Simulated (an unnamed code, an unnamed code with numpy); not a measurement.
# Strain and the band edges of SnO2, part 2 of 2

Aim: how do the band edges of SnO2 move and split under small strains? The cell was relaxed beforehand at this level; its volume lies 3.4 % under that of the starting entry.

unnamed code; DFT PBEsol, scalar-relativistic, plane waves, PAW; PAW set soft_1.

So far. Step 5 (Strained cell: uniform, -0.5 %): The pressure is 1.58 GPa.

## 8. Strained cell: along z, +0.5 %

A stretch along z gives the potentials and stresses for that axis.

The cell differs from the one that the last finished run ended in (a 5.755 → 5.781 Å, b 5.755 → 5.781 Å, c 5.764 → 5.781 Å).

Input file input.yaml:

```yaml
crystal:
  lattice:
    - [3.2107803345, 1.8537448904, 4.4352391137]
    - [-3.2107803345, 1.8537448904, 4.4352391137]
    - [0.0, -3.7074897808, 4.4352391137]
  atoms:
    - { symbol: Sn, position: [0.864785248, 0.864785248, 0.864785248] }
    - { symbol: Sn, position: [0.3647878355, 0.3647878355, 0.8647877823] }
    - { symbol: Sn, position: [0.3647878355, 0.8647877823, 0.3647878355] }
    - { symbol: Sn, position: [0.8647877823, 0.3647878355, 0.3647878355] }
    - { symbol: O, position: [0.1233986243, 0.6233954456, 0.6233954456] }
    - { symbol: O, position: [0.6233954456, 0.1233986243, 0.6233954456] }
    - { symbol: O, position: [0.6233954456, 0.6233954456, 0.1233986243] }
    - { symbol: O, position: [0.6061785451, 0.6061785451, 0.6061785451] }
    - { symbol: O, position: [0.1233976948, 0.1233976948, 0.1233976948] }
    - { symbol: O, position: [0.1061763864, 0.1061763864, 0.6061787707] }
    - { symbol: O, position: [0.1061763864, 0.6061787707, 0.1061763864] }
    - { symbol: O, position: [0.6061787707, 0.1061763864, 0.1061763864] }
kpoints:
  mp_grid: { grid: [6, 6, 6] }
hamiltonian:
  xc: pbesol
  pseudopotentials: { kind: paw, paw: { folder: soft_1 }, xc_functional: pbe }
scf:
  occupations: { method: gaussian, width: 0.01 }
  n_extra_bands: 11
output:
  forces: true
  stress: true
  eigenvalues: true
  eigenstates:
    kpoints:
      - [0.0, 0.0, 0.0]
      - [0.0, -0.143189157, 0.143189157]
      - [-0.143189157, 0.0, 0.143189157]
      - [-0.143189157, 0.143189157, 0.0]
  write_potential: true
  volumetric_format: npy
basis:
  ecutwfc: 600.0
relax:
  adjacent_minimum: "off"
  f_tol: 0.002
  max_steps: 30
```

Run with:

```
$ dft run input.yaml --threads 4 --pin off --max-ram 16384MiB --backend cpu --events-out ev --progress --plain --runs-dir out
```

Numbers of over 12 decimals in the logs are rounded to 6 here.

The program printed:

```text
[...]
Crystal: 12 atoms, lattice volume = 158.390 Å³
Basis set: ecut = 600 eV, 5303 PW (Γ), exchange–correlation on 96×96×96 points (8 copies of the dense FFT grid, shifted against one another)
Bands: 63, of which v1, the nominal top of the filled ones, is band 52 counted from 1 (51 counted from 0)
Symmetry: 48 space group operations
[...]
- { symbol: O, position: [0.123722, 0.623722, 0.623722] }
    - { symbol: O, position: [0.623722, 0.123722, 0.623722] }
    - { symbol: O, position: [0.623722, 0.623722, 0.123722] }
    - { symbol: O, position: [0.605852, 0.605852, 0.605852] }
    - { symbol: O, position: [0.123722, 0.123722, 0.123722] }
    - { symbol: O, position: [0.105852, 0.105852, 0.605852] }
    - { symbol: O, position: [0.105852, 0.605852, 0.105852] }
    - { symbol: O, position: [0.605852, 0.105852, 0.105852] }
[key lines of the parts left out:]
SCF converged after 4 iterations
Free energy (F): -28284.504401 eV
Fermi energy:    8.368040 eV
P = ⅓ Tr σ = -0.1224 GPa (-1.224 kbar)
```

It took 31 s on 4 threads of Arm Neoverse V1, shared host; peak memory 0.93 GiB.

From the run's Fermi level; bands 1 to 52 are filled. Levels at the listed points:

```tsv
k1	k2	k3	band 50 (eV)	band 51 (eV)	band 52 (eV)	band 53 (eV)	band 54 (eV)	band 55 (eV)
0	0	0	-0.9163	-0.9163	-0.9163	0.9096	4.164	4.164
0	-0.1432	0.1432	-0.9931	-0.9735	-0.9094	1.845	4.292	4.292
-0.1432	0	0.1432	-0.9931	-0.9735	-0.9094	1.845	4.292	4.292
-0.1432	0.1432	0	-0.9931	-0.9735	-0.9094	1.845	4.292	4.292
```

## 9. Strained cell: along z, -0.5 %

The opposite sign, so that central differences cancel the even orders.

The cell differs from the one that the last finished run ended in (a 5.781 → 5.747 Å, b 5.781 → 5.747 Å, c 5.781 → 5.747 Å, α 67.5 → 67.9°, β 67.5 → 67.9°, γ 67.5 → 67.9°).

Edit input.yaml of step 8 so:

```diff
@@ -2,5 +2,5 @@
   lattice:
-    - [3.2107803345, 1.8537448904, 4.4352391137]
-    - [-3.2107803345, 1.8537448904, 4.4352391137]
-    - [0.0, -3.7074897808, 4.4352391137]
+    - [3.2107803345, 1.8537448904, 4.3911073812]
+    - [-3.2107803345, 1.8537448904, 4.3911073812]
+    - [0.0, -3.7074897808, 4.3911073813]
   atoms:
```

The program printed:

```text
[...]
Crystal: 12 atoms, lattice volume = 156.814 Å³
Basis set: ecut = 600 eV, 5201 PW (Γ), exchange–correlation on 96×96×96 points (8 copies of the dense FFT grid, shifted against one another)
Bands: 63, of which v1, the nominal top of the filled ones, is band 52 counted from 1 (51 counted from 0)
Symmetry: 48 space group operations
[...]
- { symbol: O, position: [0.123067, 0.623067, 0.623067] }
    - { symbol: O, position: [0.623067, 0.123067, 0.623067] }
    - { symbol: O, position: [0.623067, 0.623067, 0.123067] }
    - { symbol: O, position: [0.606508, 0.606508, 0.606508] }
    - { symbol: O, position: [0.123067, 0.123067, 0.123067] }
    - { symbol: O, position: [0.106508, 0.106508, 0.606508] }
    - { symbol: O, position: [0.106508, 0.606508, 0.106508] }
    - { symbol: O, position: [0.606508, 0.106508, 0.106508] }
[key lines of the parts left out:]
SCF converged after 4 iterations
Free energy (F): -28284.504390 eV
Fermi energy:    8.530129 eV
P = ⅓ Tr σ = 0.1358 GPa (1.358 kbar)
```

Run time: 30 s. Hardware: 4 threads; peak memory 0.93 GiB.

From the run's Fermi level; bands 1 to 52 are filled. Levels at the listed points:

```tsv
k1	k2	k3	band 50 (eV)	band 51 (eV)	band 52 (eV)	band 53 (eV)	band 54 (eV)	band 55 (eV)
0	0	0	-0.9021	-0.9021	-0.9021	0.8925	4.149	4.149
0	-0.1432	0.1432	-0.9821	-0.9678	-0.8903	1.836	4.281	4.281
-0.1432	0	0.1432	-0.9821	-0.9678	-0.8903	1.836	4.281	4.281
-0.1432	0.1432	0	-0.9821	-0.9678	-0.8903	1.836	4.281	4.281
```

## 10. Deformation potentials

Levels of different cells share no zero. Differences between bands need none; single edges are taken against the potential at the nuclei.

This step: DFT PBEsol, scalar-relativistic, plane waves, PAW; PAW set soft_1 (unnamed code with numpy post-processing).

Numbers from this step:

| Quantity | Value |
| --- | --- |
| modulus for uniform scaling (Voigt) | 101.7 GPa |
| conduction volume potential | -4.228 eV, from the electrostatic potential at the nuclei |
| valence volume potential | 0.139 eV, from the electrostatic potential at the nuclei |
| longitudinal constants | 302.1, 302.1, 21.3 GPa, along x, y and z of the run's Cartesian frame, ions relaxed |
| bulk modulus | 21 GPa |
| volume deformation potential of the gap | -4.367 eV, dE_gap/dlnV |

Central differences at +-0.005; hydro per unit volume strain; mean over a degenerate set; potential at the nuclei: smooth potential under a Gaussian of 0.2 Å, mean over atoms; neither reference gives absolute potentials; axial rows are left out, since a level close to the edge can cross it under strain. Deformation, by row:

```tsv
strain	band	point	kx (Å⁻¹)	ky (Å⁻¹)	kz (Å⁻¹)	dE/d(strain), from the electrostatic potential at the nuclei (eV)	the same from the deepest semicore band (eV)	lowest branch less the mean (eV)	highest branch less the mean (eV)
hydro	conduction	Γ	0	0	0	-4.228	-	-	-
hydro	valence	Γ-S_0 0.21	0.14	-0.243	0	0.139	-	-	-
```

One per cent more volume, by uniform scaling, moves the gap of 1.80 eV by -44 meV.

## 11. Results

```yaml
modulus_for_uniform_scaling_voigt: 101.7 GPa
conduction_volume_potential: -4.228 eV, from the electrostatic potential at the nuclei
valence_volume_potential: 0.139 eV, from the electrostatic potential at the nuclei
longitudinal_constants: 302.1, 302.1, 21.3 GPa, along x, y and z of the run's Cartesian frame, ions relaxed
bulk_modulus: 21 GPa
volume_deformation_potential_of_the_gap: -4.367 eV, dE_gap/dlnV
```

In words: The gap changes by -4.37 eV per unit of uniform volume strain; no pressure coefficient is given, since the simple scheme used here fails for monoclinic and triclinic cells, for very soft cells and where levels near the edge can cross. Uniform shrinking of the cell opens the gap. Differences between bands need no reference. Shifts of a single edge depend on the reference, and the one used here is not absolute. Spin–orbit coupling is left out, which can shift and split bands of the heavier elements. The PAW files were made for PBE, whichever functional acts on the valence electrons. The relaxation ended in space group R-3m.

[Launcher and loader lines and one remark on files are left out of these logs.]

[Logs are printed without paths, hosts, clocks, repeated set-up lines and the standing remarks that a program may print on its own settings, such as how far it seeks lower states.]

[Hosts, paths, dates, database ids (printed as entryN), source tags and the programs' standing remarks are cut or masked in the printed files.]
